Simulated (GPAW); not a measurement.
# O K-edge XANES of LiTiO2 (R3m), part 3 of 3

How does the O K edge of LiTiO2 (R3m) move when the bonds are compressed or stretched?

GPAW 26.7.0; X-ray absorption from dipole matrix elements to empty bands, plane-wave PAW LDA.

So far. Step 4 (Spectrum with XCH, O atom 2): Main maxima below 24 eV (height): 0.9 eV (1.14), 2.9 eV (1.99), 5.1 eV (1.66), 7.7 eV (1.46), 11.0 eV (2.06) and 18.0 eV (0.47). A K edge sees empty p states; the first features are O p mixed into the empty d states of the Ti neighbours, and the broad ones above probably into the cations' higher empty bands. Step 4 (Spectrum with XCH, O atom 2): The total-energy difference is 535.02 eV.

### Step 6. Spectrum with XCH, O atom 2

Shorter bonds are expected to push antibonding states and scattering resonances up, and longer ones down; the cell is scaled to test that.

Changed against the first core-hole run: volume scale from 1 to 0.94.

Contents of xas.py:

```python
import numpy as np
from ase import Atoms
from ase.parallel import parprint, paropen
from gpaw import GPAW, PW, FermiDirac, Mixer, MixerDif, setup_paths
from gpaw.test import gen
setup_paths.insert(0, '.')
gen('O', name='fch1s', xcname='LDA', corehole=(1, 0, 1), write_xml=True)
from gpaw.mpi import world
world.barrier()

atoms = Atoms('Ti4O8Li4',
    cell=[[-5.71573924, 0, 0],
     [2.85786962, -4.94997538, 0],
     [2.85786962, -1.64999179, 5.11940599]],
    scaled_positions=[[0.001256, 0.998744, 0.003768],
     [0.501256, 0.498744, 0.003768],
     [0.501256, 0.998744, 0.003768],
     [0.001256, 0.498744, 0.003768],
     [0.411449, 0.588551, 0.234347],
     [0.911449, 0.088551, 0.234347],
     [0.911449, 0.588551, 0.234347],
     [0.411449, 0.088551, 0.234347],
     [0.592647, 0.407353, 0.777941],
     [0.092647, 0.907353, 0.777941],
     [0.092647, 0.407353, 0.777941],
     [0.592647, 0.907353, 0.777941],
     [0.827982, 0.172018, 0.483946],
     [0.327982, 0.672018, 0.483946],
     [0.327982, 0.172018, 0.483946],
     [0.827982, 0.672018, 0.483946]],
    pbc=True)
atoms.calc = calc = GPAW(legacy_gpaw=True, mode=PW(500), xc='LDA', setups={4: 'fch1s'},
    kpts={'size': (4, 4, 4), 'gamma': True}, occupations=FermiDirac(0.1),
    charge=-1, mixer=Mixer(0.1, 5, 50), maxiter=150,
    convergence={'density': 0.0001}, txt='scf.txt')
energy = atoms.get_potential_energy() + calc.get_reference_energy()
ef = calc.get_fermi_level()
out = dict(energy=energy, fermi=ef, forces=atoms.get_forces().tolist())
parprint(f'all-electron energy {energy:.4f} eV, Fermi level {ef:.4f} eV')
ev = np.array([[calc.get_eigenvalues(k, s) for k in range(len(calc.get_ibz_k_points()))] for s in range(calc.get_number_of_spins())])
out['homo'], out['lumo'], out['counts'] = ev[ev < ef].max(), ev[ev > ef].min(), sorted(set((ev < ef).sum((0, 2)).tolist()))
out['filled'] = (ev[:, 0] < ef).sum(1).tolist()

from ase.units import Ha
from gpaw.xas import dipole_matrix_elements
nb = int(calc.get_number_of_electrons() / 2) + 109
top, nb = nb, nb + 8 + nb // 12
nscf = calc.fixed_density(kpts={'size': (5, 5, 5), 'gamma': True}, nbands=nb,
    convergence={'bands': top, 'eigenstates': 1e-5}, maxiter=60, txt='nscf.txt')
cell = atoms.cell.array
ops = [cell.T @ U.T @ np.linalg.inv(cell.T) for U in nscf.wfs.kd.symmetry.op_scc]
E = np.arange(-6, 34, 0.1)
fwhm = np.interp(E, [4, 25], [0.9, 3.5])
Y, X, zero, highest = 0, 0, 1e9, 1e9
for spin in range(nscf.get_number_of_spins()):
    wfs = nscf.wfs
    A = dipole_matrix_elements(wfs.setups[4])
    eps = np.zeros((wfs.kd.nibzkpts, nb))
    d = np.zeros((3, A.shape[1], wfs.kd.nibzkpts, nb), complex)
    for kpt in wfs.kpt_u:
        if kpt.s == spin and 4 in kpt.P_ani:
            eps[kpt.k] = kpt.eps_n * Ha
            d[:, :, kpt.k] = (kpt.weight * wfs.nspins / 2) ** 0.5 * np.inner(A, kpt.P_ani[4])
    world.sum(eps)
    world.sum(d)
    T = np.einsum('amkn,bmkn->abkn', d, d.conj()).real
    T = sum(np.einsum('ai,ijkn,bj->abkn', R, T, R) for R in ops) / len(ops)
    empty = eps > ef
    zero, highest = min(zero, eps[empty].min()), min(highest, eps[:, top - 1].min())
    lines = [(eps, T, empty)] if spin == 0 else lines + [(eps, T, empty)]
for eps, T, empty in lines:
    f = np.einsum('aakn->akn', T).reshape(3, -1)
    x = eps.ravel() - zero
    w = np.interp(x, E, fwhm) / 2.35482
    g = np.exp(-0.5 * ((E[:, None] - x) / w) ** 2) / (w * (2 * np.pi) ** 0.5)
    Y = Y + (f * empty.ravel()) @ g.T
    X = X + (f * ~empty.ravel()) @ g.T
out.update(E=E.round(2).tolist(), xas=Y.tolist(), xes=X.tolist(), zero=zero, valid=highest - zero, nk=len(eps), nb=nb)
for i in range(0, len(E), 10):
    parprint(f'{E[i]:7.2f}', *(f'{v:10.3e}' for v in Y[:, i]))
import json
with paropen('out.json', 'w') as f:
    json.dump(out, f)
```

On the command line:

```
$ OMP_NUM_THREADS=1 mpirun -n 2 gpaw python xas.py
```

Numbers of over 12 decimals in the logs are rounded to 6 here.

Log:

```text
Input parameters:
  charge: -1
  convergence: {density: 0.0001}
  kpts: {gamma: True,
         size: (4, 4, 4)}
  maxiter: 150
  mixer: {backend: pulay,
          beta: 0.1,
          method: separate,
          nmaxold: 5,
          weight: 50}
  mode: {ecut: 500.0,
         name: pw}
  occupations: {fixmagmom: False,
                name: fermi-dirac,
                width: 0.1}
  setups: {4: fch1s}

Initialize ...

[...]
warnings.warn('Using symmetrized grid: ({},{},{}).\n'.format(*N_c))
<dir> UserWarning: Initial realspace grid (30,30,32) inconsistent with symmetries.
  warnings.warn(
<dir> UserWarning: Using symmetrized grid: (32,32,32).

  warnings.warn('Using symmetrized grid: ({},{},{}).\n'.format(*N_c))
all-electron energy -109307.4615 eV, Fermi level 8.6364 eV
[...]
32.00  1.205e-04  1.205e-04  8.024e-05
  33.00  1.114e-04  1.114e-04  7.983e-05
[key lines of the parts left out:]
Converged after 22 iterations.
Dipole moment: (-4.394293, 2.537045, -2.522187) |e|*Ang
Free energy:   -140.708584
Fermi level: 8.63636
```

Wall time 7.5 min (2 MPI ranks of Arm Neoverse V1, shared host); peak memory 0.7 GiB; 15 min of CPU time.

| E (eV) | first run | this run |
| --- | --- | --- |
| -2.0 | 0.00 | 0.00 |
| -1.0 | 0.01 | 0.01 |
| 0.0 | 0.55 | 0.52 |
| 1.0 | 1.13 | 1.10 |
| 2.0 | 1.01 | 0.95 |
| 3.0 | 1.91 | 1.88 |
| 4.0 | 0.58 | 0.78 |
| 5.0 | 1.65 | 1.45 |
| 6.0 | 0.71 | 0.87 |
| 7.0 | 1.12 | 0.81 |
| 8.0 | 1.41 | 1.43 |
| 9.0 | 1.35 | 1.34 |
| 10.0 | 1.65 | 1.47 |
| 11.0 | 2.06 | 1.83 |
| 12.0 | 1.63 | 1.76 |
| 13.0 | 1.00 | 1.35 |
| 14.0 | 0.43 | 0.82 |
| 15.0 | 0.22 | 0.34 |
| 16.0 | 0.23 | 0.19 |
| 17.0 | 0.38 | 0.25 |
| 18.0 | 0.47 | 0.40 |
| 19.0 | 0.44 | 0.46 |
| 20.0 | 0.43 | 0.43 |
| 21.0 | 0.48 | 0.43 |
| 22.0 | 0.54 | 0.49 |
| 23.0 | 0.57 | 0.53 |
| 24.0 | 0.58 | 0.55 |
| 25.0 | 0.59 | 0.56 |
| 26.0 | 0.64 | 0.57 |
| 27.0 | 0.76 | 0.61 |
| 28.0 | 1.03 | 0.71 |
| 29.0 | 1.38 | 0.95 |
| 30.0 | 1.65 | 1.30 |
| 31.0 | 1.70 | 1.58 |
| 32.0 | 1.56 | 1.67 |

The scaled spectrum changes by 18 % r.m.s. A shift of +0.2 eV leaves 11 %. Another feature, at 3.1 eV (1.93), becomes the highest below 16 eV; the one at 11.0 eV (2.06) is now at 11.4 eV (1.91).

The photon energy of the zero moves by +0.16 eV.

### Step 7. Supercell without a hole, the energy reference

The cell changes for the next run, so it gets a reference energy of its own.

The cell differs from the one that the last finished run ended in (a 5.716 → 5.893 Å, b 5.716 → 5.893 Å, c 6.091 → 6.279 Å).

Contents of scf.py:

```python
import numpy as np
from ase import Atoms
from ase.parallel import parprint, paropen
from gpaw import GPAW, PW, FermiDirac, Mixer, MixerDif, setup_paths
from gpaw.test import gen
setup_paths.insert(0, '.')
gen('O', name='nch1s', xcname='LDA', corehole=(1, 0, 0), write_xml=True)
from gpaw.mpi import world
world.barrier()

atoms = Atoms('Ti4O8Li4',
    cell=[[-5.89262582, 0, 0],
     [2.94631291, -5.10316365, 0],
     [2.94631291, -1.70105455, 5.27783768]],
    scaled_positions=[[0.001256, 0.998744, 0.003768],
     [0.501256, 0.498744, 0.003768],
     [0.501256, 0.998744, 0.003768],
     [0.001256, 0.498744, 0.003768],
     [0.411449, 0.588551, 0.234347],
     [0.911449, 0.088551, 0.234347],
     [0.911449, 0.588551, 0.234347],
     [0.411449, 0.088551, 0.234347],
     [0.592647, 0.407353, 0.777941],
     [0.092647, 0.907353, 0.777941],
     [0.092647, 0.407353, 0.777941],
     [0.592647, 0.907353, 0.777941],
     [0.827982, 0.172018, 0.483946],
     [0.327982, 0.672018, 0.483946],
     [0.327982, 0.172018, 0.483946],
     [0.827982, 0.672018, 0.483946]],
    pbc=True)
atoms.calc = calc = GPAW(legacy_gpaw=True, mode=PW(500), xc='LDA', setups={4: 'nch1s'},
    kpts={'size': (4, 4, 4), 'gamma': True}, occupations=FermiDirac(0.1),
    charge=0, mixer=Mixer(0.1, 5, 50), maxiter=150,
    convergence={'density': 0.0001}, txt='scf.txt')
energy = atoms.get_potential_energy() + calc.get_reference_energy()
ef = calc.get_fermi_level()
out = dict(energy=energy, fermi=ef, forces=atoms.get_forces().tolist())
parprint(f'all-electron energy {energy:.4f} eV, Fermi level {ef:.4f} eV')
ev = np.array([[calc.get_eigenvalues(k, s) for k in range(len(calc.get_ibz_k_points()))] for s in range(calc.get_number_of_spins())])
out['homo'], out['lumo'], out['counts'] = ev[ev < ef].max(), ev[ev > ef].min(), sorted(set((ev < ef).sum((0, 2)).tolist()))
out['filled'] = (ev[:, 0] < ef).sum(1).tolist()
import json
with paropen('out.json', 'w') as f:
    json.dump(out, f)
```

On the command line:

```
$ OMP_NUM_THREADS=1 mpirun -n 2 gpaw python scf.py
```

Log:

```text
Input parameters:
  convergence: {density: 0.0001}
  kpts: {gamma: True,
         size: (4, 4, 4)}
  maxiter: 150
  mixer: {backend: pulay,
          beta: 0.1,
          method: separate,
          nmaxold: 5,
          weight: 50}
  mode: {ecut: 500.0,
         name: pw}
  occupations: {fixmagmom: False,
                name: fermi-dirac,
                width: 0.1}
  setups: {4: nch1s}

Initialize ...

[...]
<dir> UserWarning: Initial realspace grid (32,32,35) inconsistent with symmetries.
  warnings.warn(
<dir> UserWarning: Using symmetrized grid: (35,35,35).

  warnings.warn('Using symmetrized grid: ({},{},{}).\n'.format(*N_c))
<dir> UserWarning: Initial realspace grid (32,32,35) inconsistent with symmetries.
  warnings.warn(
<dir> UserWarning: Using symmetrized grid: (35,35,35).

  warnings.warn('Using symmetrized grid: ({},{},{}).\n'.format(*N_c))
all-electron energy -109841.8598 eV, Fermi level 7.1773 eV
[key lines of the parts left out:]
Converged after 19 iterations.
Dipole moment: (-4.462769, 2.576580, -2.374569) |e|*Ang
Free energy:   -124.473791
Fermi level: 7.17733
```

Wall time 2.8 min (2 MPI ranks); peak memory 0.39 GiB.

Reference energy: -109841.860 eV with the cores included.

### Step 8. Spectrum with XCH, O atom 2

Shorter bonds are expected to push antibonding states and scattering resonances up, and longer ones down; the cell is scaled to test that.

Changed against the first core-hole run: volume scale from 1 to 1.03.

xas.py: that of step 6 with these lines changed.

```diff
@@ -11,5 +11,5 @@
 atoms = Atoms('Ti4O8Li4',
-    cell=[[-5.71573924, 0, 0],
-     [2.85786962, -4.94997538, 0],
-     [2.85786962, -1.64999179, 5.11940599]],
+    cell=[[-5.89262582, 0, 0],
+     [2.94631291, -5.10316365, 0],
+     [2.94631291, -1.70105455, 5.27783768]],
     scaled_positions=[[0.001256, 0.998744, 0.003768],
@@ -45,3 +45,3 @@
 from gpaw.xas import dipole_matrix_elements
-nb = int(calc.get_number_of_electrons() / 2) + 109
+nb = int(calc.get_number_of_electrons() / 2) + 117
 top, nb = nb, nb + 8 + nb // 12
```

On the command line:

```
$ OMP_NUM_THREADS=1 mpirun -n 2 gpaw python xas.py
```

Log:

```text
Input parameters:
  charge: -1
  convergence: {density: 0.0001}
  kpts: {gamma: True,
         size: (4, 4, 4)}
  maxiter: 150
  mixer: {backend: pulay,
          beta: 0.1,
          method: separate,
          nmaxold: 5,
          weight: 50}
  mode: {ecut: 500.0,
         name: pw}
  occupations: {fixmagmom: False,
                name: fermi-dirac,
                width: 0.1}
  setups: {4: fch1s}

Initialize ...

[...]
warnings.warn('Using symmetrized grid: ({},{},{}).\n'.format(*N_c))
<dir> UserWarning: Initial realspace grid (32,32,35) inconsistent with symmetries.
  warnings.warn(
<dir> UserWarning: Using symmetrized grid: (35,35,35).

  warnings.warn('Using symmetrized grid: ({},{},{}).\n'.format(*N_c))
all-electron energy -109306.9158 eV, Fermi level 7.5520 eV
[...]
32.00  9.361e-05  9.361e-05  8.228e-05
  33.00  6.788e-05  6.788e-05  7.925e-05
[key lines of the parts left out:]
Converged after 22 iterations.
Dipole moment: (-4.561443, 2.633548, -2.719763) |e|*Ang
Free energy:   -140.179849
Fermi level: 7.55198
```

Run time: 11 min. Hardware: 2 MPI ranks; peak memory 0.76 GiB; 22 min of CPU time.

| E (eV) | first run | this run |
| --- | --- | --- |
| -2.0 | 0.00 | 0.00 |
| -1.0 | 0.01 | 0.01 |
| 0.0 | 0.55 | 0.57 |
| 1.0 | 1.13 | 1.15 |
| 2.0 | 1.01 | 1.10 |
| 3.0 | 1.91 | 1.75 |
| 4.0 | 0.58 | 0.59 |
| 5.0 | 1.65 | 1.67 |
| 6.0 | 0.71 | 0.71 |
| 7.0 | 1.12 | 1.27 |
| 8.0 | 1.41 | 1.35 |
| 9.0 | 1.35 | 1.39 |
| 10.0 | 1.65 | 1.80 |
| 11.0 | 2.06 | 2.11 |
| 12.0 | 1.63 | 1.49 |
| 13.0 | 1.00 | 0.77 |
| 14.0 | 0.43 | 0.33 |
| 15.0 | 0.22 | 0.21 |
| 16.0 | 0.23 | 0.29 |
| 17.0 | 0.38 | 0.44 |
| 18.0 | 0.47 | 0.47 |
| 19.0 | 0.44 | 0.42 |
| 20.0 | 0.43 | 0.44 |
| 21.0 | 0.48 | 0.51 |
| 22.0 | 0.54 | 0.56 |
| 23.0 | 0.57 | 0.59 |
| 24.0 | 0.58 | 0.60 |
| 25.0 | 0.59 | 0.62 |
| 26.0 | 0.64 | 0.70 |
| 27.0 | 0.76 | 0.90 |
| 28.0 | 1.03 | 1.23 |
| 29.0 | 1.38 | 1.56 |
| 30.0 | 1.65 | 1.72 |
| 31.0 | 1.70 | 1.65 |
| 32.0 | 1.56 | 1.43 |

Against the first run the r.m.s. difference is 9 %. The highest intensity below 16 eV goes from 11.0 eV (2.06) to 10.8 eV (2.14).

The photon energy of the zero moves by -0.08 eV.

### Step 9. Supercell without a hole, the energy reference

The cell changes for the next run, so it gets a reference energy of its own.

The cell differs from the one that the last finished run ended in (a 5.893 → 6.005 Å, b 5.893 → 6.005 Å, c 6.279 → 6.399 Å).

scf.py: that of step 7 with these lines changed.

```diff
@@ -11,5 +11,5 @@
 atoms = Atoms('Ti4O8Li4',
-    cell=[[-5.89262582, 0, 0],
-     [2.94631291, -5.10316365, 0],
-     [2.94631291, -1.70105455, 5.27783768]],
+    cell=[[-6.00489321, 0, 0],
+     [3.00244661, -5.20039007, 0],
+     [3.00244661, -1.73346336, 5.37839201]],
     scaled_positions=[[0.001256, 0.998744, 0.003768],
```

On the command line:

```
$ OMP_NUM_THREADS=1 mpirun -n 2 gpaw python scf.py
```

Log:

```text
Input parameters:
  convergence: {density: 0.0001}
  kpts: {gamma: True,
         size: (4, 4, 4)}
  maxiter: 150
  mixer: {backend: pulay,
          beta: 0.1,
          method: separate,
          nmaxold: 5,
          weight: 50}
  mode: {ecut: 500.0,
         name: pw}
  occupations: {fixmagmom: False,
                name: fermi-dirac,
                width: 0.1}
  setups: {4: nch1s}

Initialize ...

[...]
2s(2) :    -0.872866     1.079797
*s    :     0.127134
2p(4) :    -0.337925     0.876472
*p    :     0.662075
*d    :     0.000000
--------------------------------

Diagonalizing with gridspacing h=0.050

state   all-electron     PAW
-------------------------------
2s:      -0.872866    -0.873954
2p:      -0.337925    -0.341740
*d:                    0.050276
*f:                    0.077289
-------------------------------
all-electron energy -109840.7531 eV, Fermi level 6.5497 eV
[key lines of the parts left out:]
Converged after 23 iterations.
Dipole moment: (-4.564537, 2.635337, -2.485646) |e|*Ang
Free energy:   -123.377022
Fermi level: 6.54974
```

It took 3.5 min on 2 MPI ranks; peak memory 0.42 GiB; 7 min of CPU time.

Reference energy: -109840.753 eV with the cores included.

### Step 10. Spectrum with XCH, O atom 2

Shorter bonds are expected to push antibonding states and scattering resonances up, and longer ones down; the cell is scaled to test that.

Changed against the first core-hole run: volume scale from 1 to 1.09.

xas.py: that of step 8 with these lines changed.

```diff
@@ -11,5 +11,5 @@
 atoms = Atoms('Ti4O8Li4',
-    cell=[[-5.89262582, 0, 0],
-     [2.94631291, -5.10316365, 0],
-     [2.94631291, -1.70105455, 5.27783768]],
+    cell=[[-6.00489321, 0, 0],
+     [3.00244661, -5.20039007, 0],
+     [3.00244661, -1.73346336, 5.37839201]],
     scaled_positions=[[0.001256, 0.998744, 0.003768],
@@ -45,3 +45,3 @@
 from gpaw.xas import dipole_matrix_elements
-nb = int(calc.get_number_of_electrons() / 2) + 117
+nb = int(calc.get_number_of_electrons() / 2) + 123
 top, nb = nb, nb + 8 + nb // 12
```

On the command line:

```
$ OMP_NUM_THREADS=1 mpirun -n 2 gpaw python xas.py
```

Log:

```text
Input parameters:
  charge: -1
  convergence: {density: 0.0001}
  kpts: {gamma: True,
         size: (4, 4, 4)}
  maxiter: 150
  mixer: {backend: pulay,
          beta: 0.1,
          method: separate,
          nmaxold: 5,
          weight: 50}
  mode: {ecut: 500.0,
         name: pw}
  occupations: {fixmagmom: False,
                name: fermi-dirac,
                width: 0.1}
  setups: {4: fch1s}

Initialize ...

[...]
*p    :    -0.067100
*d    :     0.000000
--------------------------------

Diagonalizing with gridspacing h=0.050

state   all-electron     PAW
-------------------------------
2s:      -1.594915    -1.596334
2p:      -1.067100    -1.073375
*d:                   -0.060686
*f:                   -0.013559
-------------------------------
all-electron energy -109305.9657 eV, Fermi level 6.9165 eV
[...]
32.00  6.330e-05  6.330e-05  7.875e-05
  33.00  4.049e-05  4.049e-05  6.547e-05
[key lines of the parts left out:]
Converged after 24 iterations.
Dipole moment: (-4.665038, 2.693360, -2.846266) |e|*Ang
Free energy:   -139.242154
Fermi level: 6.91647
```

It took 16 min on 2 MPI ranks; peak memory 1.1 GiB.

| E (eV) | first run | this run |
| --- | --- | --- |
| -2.0 | 0.00 | 0.00 |
| -1.0 | 0.01 | 0.01 |
| 0.0 | 0.55 | 0.62 |
| 1.0 | 1.13 | 1.20 |
| 2.0 | 1.01 | 1.41 |
| 3.0 | 1.91 | 1.26 |
| 4.0 | 0.58 | 0.74 |
| 5.0 | 1.65 | 1.64 |
| 6.0 | 0.71 | 0.79 |
| 7.0 | 1.12 | 1.46 |
| 8.0 | 1.41 | 1.27 |
| 9.0 | 1.35 | 1.50 |
| 10.0 | 1.65 | 2.16 |
| 11.0 | 2.06 | 2.01 |
| 12.0 | 1.63 | 1.07 |
| 13.0 | 1.00 | 0.46 |
| 14.0 | 0.43 | 0.25 |
| 15.0 | 0.22 | 0.25 |
| 16.0 | 0.23 | 0.41 |
| 17.0 | 0.38 | 0.49 |
| 18.0 | 0.47 | 0.43 |
| 19.0 | 0.44 | 0.42 |
| 20.0 | 0.43 | 0.48 |
| 21.0 | 0.48 | 0.56 |
| 22.0 | 0.54 | 0.60 |
| 23.0 | 0.57 | 0.62 |
| 24.0 | 0.58 | 0.65 |
| 25.0 | 0.59 | 0.72 |
| 26.0 | 0.64 | 0.92 |
| 27.0 | 0.76 | 1.25 |
| 28.0 | 1.03 | 1.58 |
| 29.0 | 1.38 | 1.74 |
| 30.0 | 1.65 | 1.66 |
| 31.0 | 1.70 | 1.42 |
| 32.0 | 1.56 | 1.11 |

Against the first run the r.m.s. difference is 26 %. A shift of -0.4 eV leaves 14 %. The highest intensity below 16 eV goes from 11.0 eV (2.06) to 10.4 eV (2.30).

The photon energy of the zero moves by -0.23 eV.

### Step 11. The volumes side by side

| volume | nearest distance (Å) | shift of the zero (eV) | maximum 1 (eV above own zero) | maximum 2 (eV above own zero) | maximum 3 (eV above own zero) | maximum 4 (eV above own zero) |
| --- | --- | --- | --- | --- | --- | --- |
| 0.94 | 2.029 | +0.16 | 3.1 | 5.3 | 8.1 | 11.4 |
| 1 | 2.071 | +0.00 | 2.9 | 5.1 | 7.7 | 11.0 |
| 1.03 | 2.092 | -0.08 | 2.7 | 5.0 | 7.5 | 10.8 |
| 1.09 | 2.131 | -0.23 | 2.5 | 4.8 | 7.2 | 10.4 |

The curves, each shifted by its zero's change so that they share one photon-energy axis, counted from the zero at V × 1:

| E (eV) | V × 0.94 | V × 1 | V × 1.03 | V × 1.09 |
| --- | --- | --- | --- | --- |
| -2.0 | 0.00 | 0.00 | 0.00 | 0.00 |
| -1.0 | 0.00 | 0.01 | 0.01 | 0.03 |
| 0.0 | 0.36 | 0.55 | 0.66 | 0.89 |
| 1.0 | 1.10 | 1.13 | 1.14 | 1.17 |
| 2.0 | 1.00 | 1.01 | 1.17 | 1.79 |
| 3.0 | 1.68 | 1.91 | 1.60 | 0.78 |
| 4.0 | 0.96 | 0.58 | 0.65 | 1.06 |
| 5.0 | 1.25 | 1.65 | 1.65 | 1.38 |
| 6.0 | 1.08 | 0.71 | 0.70 | 0.90 |
| 7.0 | 0.70 | 1.12 | 1.32 | 1.48 |
| 8.0 | 1.39 | 1.41 | 1.33 | 1.27 |
| 9.0 | 1.34 | 1.35 | 1.40 | 1.62 |
| 10.0 | 1.44 | 1.65 | 1.85 | 2.27 |
| 11.0 | 1.77 | 2.06 | 2.09 | 1.79 |
| 12.0 | 1.83 | 1.63 | 1.43 | 0.88 |
| 13.0 | 1.41 | 1.00 | 0.73 | 0.38 |
| 14.0 | 0.91 | 0.43 | 0.31 | 0.23 |
| 15.0 | 0.39 | 0.22 | 0.21 | 0.28 |
| 16.0 | 0.20 | 0.23 | 0.30 | 0.44 |
| 17.0 | 0.23 | 0.38 | 0.45 | 0.48 |
| 18.0 | 0.38 | 0.47 | 0.47 | 0.42 |
| 19.0 | 0.46 | 0.44 | 0.42 | 0.43 |
| 20.0 | 0.43 | 0.43 | 0.44 | 0.50 |
| 21.0 | 0.43 | 0.48 | 0.51 | 0.57 |
| 22.0 | 0.48 | 0.54 | 0.57 | 0.61 |
| 23.0 | 0.53 | 0.57 | 0.59 | 0.63 |
| 24.0 | 0.55 | 0.58 | 0.60 | 0.66 |
| 25.0 | 0.56 | 0.59 | 0.62 | 0.75 |
| 26.0 | 0.57 | 0.64 | 0.71 | 0.98 |
| 27.0 | 0.60 | 0.76 | 0.92 | 1.33 |
| 28.0 | 0.69 | 1.03 | 1.26 | 1.64 |
| 29.0 | 0.91 | 1.38 | 1.58 | 1.74 |
| 30.0 | 1.24 | 1.65 | 1.72 | 1.62 |
| 31.0 | 1.55 | 1.70 | 1.64 | 1.35 |
| 32.0 | 1.67 | 1.56 | 1.41 | 1.03 |

### Step 12. Results

```
absorber and edge                               : O K, atom 2 of the ground-state input (counted from 1)
surroundings                                    : 3 Ti at 2.07 Å and 3 Li at 2.13 Å (octahedral, site symmetry 3m)
highest intensity below 16 eV                   : 11.0 eV above the zero, height 2.06
photon energy of the zero, with the added terms : 526.2 eV (raw 535.0 eV; LDA puts this hole about 4 eV below PBE, itself good to a few eV)
```

From V × 0.94 to V × 1.09 the nearest distance grows by 0.103 Å and the zero moves by -0.39 eV. Above their own zero, the maxima move from 3.1 to 2.5 eV, from 5.3 to 4.8 eV, from 8.1 to 7.2 eV and from 11.4 to 10.4 eV. The O K edge of atom 2, with 3 Ti at 2.07 Å and 3 Li at 2.13 Å (octahedral, site symmetry 3m), has its highest intensity of the first 16 eV at 11.0 eV above the zero, near 537 eV in photon energy (LDA puts this hole about 4 eV below PBE, itself good to a few eV), 2.1 times the mean level of the first 20 eV (Gaussian full width 0.9 eV up to 4 eV, rising linearly to 3.5 eV at 25 eV). At the O K edge of atom 2 polarisation matters most near 1.7 eV, where the curves differ by 0.9 on this scale. The primitive cell holds an odd number of electrons, so a spin-paired run has to come out metallic; that is right for a metal, but some such compounds are magnetic or distorted insulators. The crystal has 2 inequivalent O sites and not all are shown here, while a measurement adds them all. The holes are only 5.8 Å apart, so the shape is probably not converged with cell size; no larger cell was run here. The mesh is coarse (0.26 Å⁻¹ between points), so small maxima may be mesh ripples. The structure is a computed Materials Project entry and may be a hypothetical form.

[Banner, clock and machine lines of the logs are left out without a mark of their own.]

[Logs are printed without paths, hosts, clocks, repeated set-up lines and the standing remarks that a program may print on its own settings, such as how far it seeks lower states.]

[Hosts, paths, dates, database ids (printed as entryN), source tags and the programs' standing remarks are cut or masked in the printed files.]

[Lists of maxima count a maximum above −3 eV only where it reaches 4 % of the highest in the window and stands out from its surroundings by 2 % of it (1.5 % where it reaches 55 %); shoulders and weaker maxima are passed over, and of the rest the first, up to two pre-edge ones and the few strongest are named.]
